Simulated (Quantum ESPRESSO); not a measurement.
# Core-hole calculation of the Cu K edge in Cu3AsS4 (P-43m), part 4 of 4

What does one-electron theory with a core hole give for the Cu K edge of Cu3AsS4 (P-43m)?

Quantum ESPRESSO 7.5; X-ray absorption near-edge structure, plane-wave PAW PBEsol, one-electron final states by a Lanczos continued fraction.

So far. Step 7 (Spectrum with XCH, Cu atom 2): Main maxima below 30 eV (height): 6.8 eV (1.24) and 19.0 eV (1.29).  Step 7 (Spectrum with XCH, Cu atom 2): The total-energy difference is 9005.41 eV. One term is added: -29.93 eV, since the hole is spin-paired here and a spin-polarised one costs that much less in the free atom (computed apart). The photon energy is then 8975.48 eV. The tabulated edge of the element is 8979 eV.

## (11) Reference energy of the supercell

Level of this step: plane-wave PAW DFT, PBEsol, scalar-relativistic, self-consistent field (Quantum ESPRESSO).

The mesh changes for the next run, so it gets a reference energy of its own.

The input, scf.in:

```
&control
   calculation='scf', prefix='x', pseudo_dir='../pp', outdir='tmp', tprnfor=.true.
/
&system
   ibrav=0, nat=16, ntyp=3, nbnd=76
   ecutwfc=60, ecutrho=340
   occupations='smearing', smearing='mv', degauss=0.015
/
&electrons
   conv_thr=1.6e-07, electron_maxstep=120
   mixing_beta=0.5
/
ATOMIC_SPECIES
As 1.0 As.pbesol-n-kjpaw.UPF
Cu 1.0 Cu.pbesol-dn-kjpaw.UPF
S 1.0 S.pbesol-nl-kjpaw.UPF
CELL_PARAMETERS angstrom
  5.25920823 0.00000000 5.25920823
  0.00000000 5.25920823 5.25920823
  -5.25920823 0.00000000 5.25920823
ATOMIC_POSITIONS crystal
As   0.00000000 0.00000000 0.00000000
As   0.50000000 0.00000000 0.50000000
Cu   0.50000000 0.00000000 0.00000000
Cu   0.00000000 0.00000000 0.50000000
Cu   0.00000000 0.50000000 0.50000000
Cu   0.50000000 0.50000000 0.00000000
Cu   0.00000000 0.50000000 0.00000000
Cu   0.50000000 0.50000000 0.50000000
S    0.12633884 0.25267768 0.87366116
S    0.62633884 0.25267768 0.37366116
S    0.62098348 0.25267768 0.87366116
S    0.12098348 0.25267768 0.37366116
S    0.12633884 0.74732232 0.37901652
S    0.62633884 0.74732232 0.87901652
S    0.12633884 0.74732232 0.87366116
S    0.62633884 0.74732232 0.37366116
K_POINTS automatic
1 1 1 0 0 0
```

Command:

```bash
OMP_NUM_THREADS=1 mpirun --oversubscribe --bind-to none -np 4 pw.x -in scf.in > scf.out
```

The log of the run:

```text
     [... banner and references ...]
[banner, memory and clock lines left out]
Found identity + ( -0.5000  0.0000 -0.5000) symmetry
     This is a supercell, fractional translations are disabled
     using ibrav=0 with symmetry is DISCOURAGED, use correct ibrav instead

     bravais-lattice index     =            0
     lattice parameter (alat)  =      14.0551  a.u.
     unit-cell volume          =    1963.3047 (a.u.)^3
[...]
atom    1 type  1   force =     0.00000000    0.00000000    0.00000000
     atom    2 type  1   force =     0.00000000    0.00000000    0.00000000
     atom    3 type  2   force =     0.00000000    0.00006293    0.00000000
[...]
atom   15 type  3   force =     0.03811583   -0.03811583   -0.03811583
     atom   16 type  3   force =     0.03811948   -0.03811948   -0.03811948

     Total force =     0.186738     Total SCF correction =     0.000294

     XML data file, charge density, pseudopotentials, collected wavefunctions
[key lines of the parts left out:]
!    total energy              =   -2127.62741370 Ry
the Fermi energy is     7.4017 ev
convergence has been achieved in  10 iterations
```

Elapsed: 28 s, on 4 MPI ranks of Arm Neoverse V1, shared host; peak memory 0.28 GiB; 1.9 min of CPU time.

The run finished; it serves as a test, and its numbers are not taken as the result.

## (12) Supercell with XCH, Cu atom 2

Another set-up is tried: k mesh of the field to 1×1×1.

scf.in: that of step 11 with these lines changed.

```diff
@@ -4,3 +4,3 @@
 &system
-   ibrav=0, nat=16, ntyp=3, nbnd=76
+   ibrav=0, nat=16, ntyp=4, nbnd=78
    ecutwfc=60, ecutrho=340
@@ -14,2 +14,3 @@
 As 1.0 As.pbesol-n-kjpaw.UPF
+Cu0 1.0 Cu.pbesol-dn-kjpaw-1sch.UPF
 Cu 1.0 Cu.pbesol-dn-kjpaw.UPF
@@ -23,3 +24,3 @@
 As   0.50000000 0.00000000 0.50000000
-Cu   0.50000000 0.00000000 0.00000000
+Cu0  0.50000000 0.00000000 0.00000000
 Cu   0.00000000 0.00000000 0.50000000
```

The log of the run:

```text
     [... banner and references ...]
[banner, memory and clock lines left out]
using ibrav=0 with symmetry is DISCOURAGED, use correct ibrav instead

     bravais-lattice index     =            0
     lattice parameter (alat)  =      14.0551  a.u.
     unit-cell volume          =    1963.3047 (a.u.)^3
     number of atoms/cell      =           16
     number of atomic types    =            4
     number of electrons       =       125.00
[...]
atom    1 type  1   force =     0.00000000    0.00481042    0.00000000
     atom    2 type  1   force =     0.00000000   -0.00481042    0.00000000
     atom    3 type  2   force =     0.00000000   -0.00000000    0.00000000
[...]
atom   15 type  4   force =     0.03521636   -0.03491783   -0.03521636
     atom   16 type  4   force =     0.02678902   -0.03073216   -0.02678902

     Total force =     0.156558     Total SCF correction =     0.000361

     XML data file, charge density, pseudopotentials, collected wavefunctions
[key lines of the parts left out:]
!    total energy              =   -2134.98610005 Ry
the Fermi energy is     7.4351 ev
convergence has been achieved in  12 iterations
```

Run time: 36 s. Hardware: 4 MPI ranks; peak memory 0.29 GiB; 2.4 min of CPU time.

The run finished. A setting was moved off its sound value on purpose, so it serves as a test and not as the result.

The fault put into the input: the field is made at the zone centre alone.

## (13) Spectrum with XCH, Cu atom 2

This attempt departs from the first core-hole run: k mesh of the field to 1×1×1.

The input, xspectra.in:

```
&input_xspectra
   calculation='xanes_dipole', edge='K'
   prefix='x', outdir='tmp', xiabs=2, xe0=7.4351
   xonly_plot=.false., x_save_file='xanes.sav'
   xniter=3000, xcheck_conv=20, xerror=0.005
   xcoordcrys=.false., xepsilon(1)=1, xepsilon(2)=0, xepsilon(3)=0
/
&plot
   xnepoint=413, xemin=-10, xemax=45, terminator=.true., cut_occ_states=.true.
   xgamma=0.4
/
&pseudos
   filecore='../Cu.wfc'
/
&cut_occ
   cut_desmooth=0.1, cut_stepl=0.05, cut_stepu=0.05, cut_ierror=1e-5
/
3 3 3 0 0 0
```

Command:

```bash
OMP_NUM_THREADS=1 mpirun --oversubscribe --bind-to none -np 4 xspectra.x -nk 4 -in xspectra.in > xspectra.out
```

The log of the run:

```text
     [... banner and references ...]
Reading input_file

     calculation: xanes_dipole

     xepsilon  [cartesian coordinates]:   1.000000   0.000000   0.000000

     xonly_plot: FALSE
        => complete calculation: Lanczos + spectrum plot

     filecore (core-wavefunction file): ../Cu.wfc

     main plot parameters:
        cut_occ_states: TRUE
        gamma_mode:  constant
        -> using xgamma [eV]:  0.40
        xemin [eV]: -10.00
        xemax [eV]:  45.00
        xnepoint:  413
        xe0 [eV]:   7.435100 (energy zero read in input file)

[...]
Results of STEP 1 successfully written in x_save_file
     x_save_file name:
     ->  xanes.sav
     x_save_file version:  2

     ... End STEP 1 ...

     ... Begin STEP 2 ...

     The spectrum is calculated using the following parameters:
        xe0 [eV]:    7.4351
        the occupied states are elimintate from the spectrum
        xemin [eV]: -10.00
        xemax [eV]:  45.00
        xnepoint:  413
        constant broadening parameter [eV]:    0.400
        Core level energy [eV]:  -8979.
         (from electron binding energy of neutral atoms in X-ray data booklet)

     Cross-section successfully written in xanes.dat

     ... End STEP 2 ...

                                END JOB XSpectra
```

Run time: 3.4 min. Hardware: 4 MPI ranks; peak memory 0.31 GiB; 13 min of CPU time.

The run finished. A setting was moved off its sound value on purpose, so it serves as a test and not as the result.

The fault put into the input: the field is made at the zone centre alone.

This run also has another mesh (3×3×3 against 5×5×5), so the 5 % r.m.s. difference can't be laid on the changed setting alone. The highest intensity below 24 eV goes from 19.0 eV (1.29) to 18.3 eV (1.32).

| E (eV) | first run | this run |
| --- | --- | --- |
| -2.0 | 0.08 | 0.07 |
| -0.5 | 0.12 | 0.11 |
| 1.0 | 0.24 | 0.21 |
| 2.5 | 0.41 | 0.38 |
| 4.0 | 0.82 | 0.67 |
| 5.5 | 1.13 | 1.11 |
| 7.0 | 1.23 | 1.23 |
| 8.5 | 1.08 | 1.12 |
| 10.0 | 1.05 | 1.08 |
| 11.5 | 1.10 | 1.07 |
| 13.0 | 1.15 | 1.23 |
| 14.5 | 1.21 | 1.21 |
| 16.0 | 1.21 | 1.24 |
| 17.5 | 1.24 | 1.30 |
| 19.0 | 1.29 | 1.30 |
| 20.5 | 1.27 | 1.30 |
| 22.0 | 1.21 | 1.26 |
| 23.5 | 1.17 | 1.20 |
| 25.0 | 1.17 | 1.19 |
| 26.5 | 1.17 | 1.21 |
| 28.0 | 1.25 | 1.28 |
| 29.5 | 1.35 | 1.34 |
| 31.0 | 1.43 | 1.42 |

## (14) With and without the hole

Both curves are counted from their own zero, so only the shift of weight within the empty states shows.

| E (eV) | no hole | XCH |
| --- | --- | --- |
| -2.0 | 0.07 | 0.08 |
| -1.0 | 0.09 | 0.10 |
| 0.0 | 0.13 | 0.16 |
| 1.0 | 0.18 | 0.24 |
| 2.0 | 0.27 | 0.36 |
| 3.0 | 0.34 | 0.48 |
| 4.0 | 0.51 | 0.82 |
| 5.0 | 0.82 | 1.09 |
| 6.0 | 0.96 | 1.17 |
| 7.0 | 1.14 | 1.23 |
| 8.0 | 1.21 | 1.12 |
| 9.0 | 1.15 | 1.04 |
| 10.0 | 1.08 | 1.05 |
| 11.0 | 1.15 | 1.09 |
| 12.0 | 1.16 | 1.12 |
| 13.0 | 1.21 | 1.15 |
| 14.0 | 1.25 | 1.19 |
| 15.0 | 1.31 | 1.21 |
| 16.0 | 1.34 | 1.21 |
| 17.0 | 1.34 | 1.22 |
| 18.0 | 1.38 | 1.27 |
| 19.0 | 1.44 | 1.29 |
| 20.0 | 1.47 | 1.27 |
| 21.0 | 1.48 | 1.25 |
| 22.0 | 1.47 | 1.21 |
| 23.0 | 1.41 | 1.17 |
| 24.0 | 1.38 | 1.17 |
| 25.0 | 1.38 | 1.17 |
| 26.0 | 1.37 | 1.16 |
| 27.0 | 1.38 | 1.19 |
| 28.0 | 1.42 | 1.25 |
| 29.0 | 1.48 | 1.31 |
| 30.0 | 1.57 | 1.39 |
| 31.0 | 1.68 | 1.43 |
| 32.0 | 1.72 | 1.39 |

With each curve scaled to its own mean, the area from −2 to 6 eV with the hole is 3.9 against 2.9, and the centre of weight from −1 to 20 eV moves by -0.6 eV: the hole pulls the absorber's empty states down.

## (15) Runs not followed above

These runs aren't followed: redraws of a spectrum that repeat one shown, runs with a planted fault or a state judged unsound, or a program's part that gave no sound spectrum.

| program | step | status | elapsed |
| --- | --- | --- | --- |
| Quantum ESPRESSO | no core hole, redrawn | converged | 4.3 s |
| Quantum ESPRESSO | spectrum with XCH, redrawn | converged | 4.4 s |

## (16) Summary of results

```json
{
  "absorber and edge": "Cu K, atom 2 of the ground-state input (counted from 1)",
  "surroundings": "4 S at 2.27 Å (tetrahedral, site symmetry -42m)",
  "highest intensity below 24 eV": "19.0 eV above the zero, height 1.29",
  "photon energy of the zero, with the added terms": "8975.5 eV (raw 9005.4 eV; PBEsol puts this hole about 8 eV below PBE, itself good to a few eV)"
}
```

**Reading.** The Cu K edge of atom 2, with 4 S at 2.27 Å (tetrahedral, site symmetry -42m), has its highest intensity of the first 24 eV at 19.0 eV above the zero, near 8994 eV in photon energy (PBEsol puts this hole about 8 eV below PBE, itself good to a few eV), 1.3 times the mean level of the first 20 eV (Lorentzian half width 0.78 eV up to 4 eV, rising linearly to 1.75 eV at 25 eV (not a setting of the program: the run's 0.4 eV curve was folded afterwards with a further Lorentzian)). With each curve scaled to its own mean, the area from −2 to 6 eV with the hole is 3.9 against 2.9, and the centre of weight from −1 to 20 eV moves by -0.6 eV: the hole pulls the absorber's empty states down. The quadrupole part peaks at 4.8 eV with 0.1 % of the dipole spectrum's mean level. 2 further runs of this session are left out of this account as redundant. The unit cell's mesh shows no gap over 0.35 eV. That is right for a metallic compound; for a small-gap or correlated insulator it would be the fault of the functional or of the assumed magnetic order, and the hole would be screened too well. Lifetime broadening is put in by hand, and intensities beyond about 20 eV depend on it and on the partial waves. The structure is a computed Materials Project entry and may be a hypothetical form.

[Banner, clock and machine lines of the logs are left out without a mark of their own.]

[Logs are printed without paths, hosts, clocks, repeated set-up lines and the standing remarks that a program may print on its own settings, such as how far it seeks lower states.]

[Hosts, paths, dates, database ids (printed as entryN), source tags and the programs' standing remarks are cut or masked in the printed files.]

[Lists of maxima count a maximum above −3 eV only where it reaches 4 % of the highest in the window and stands out from its surroundings by 2 % of it (1.5 % where it reaches 55 %); shoulders and weaker maxima are passed over, and of the rest the first, up to two pre-edge ones and the few strongest are named.]
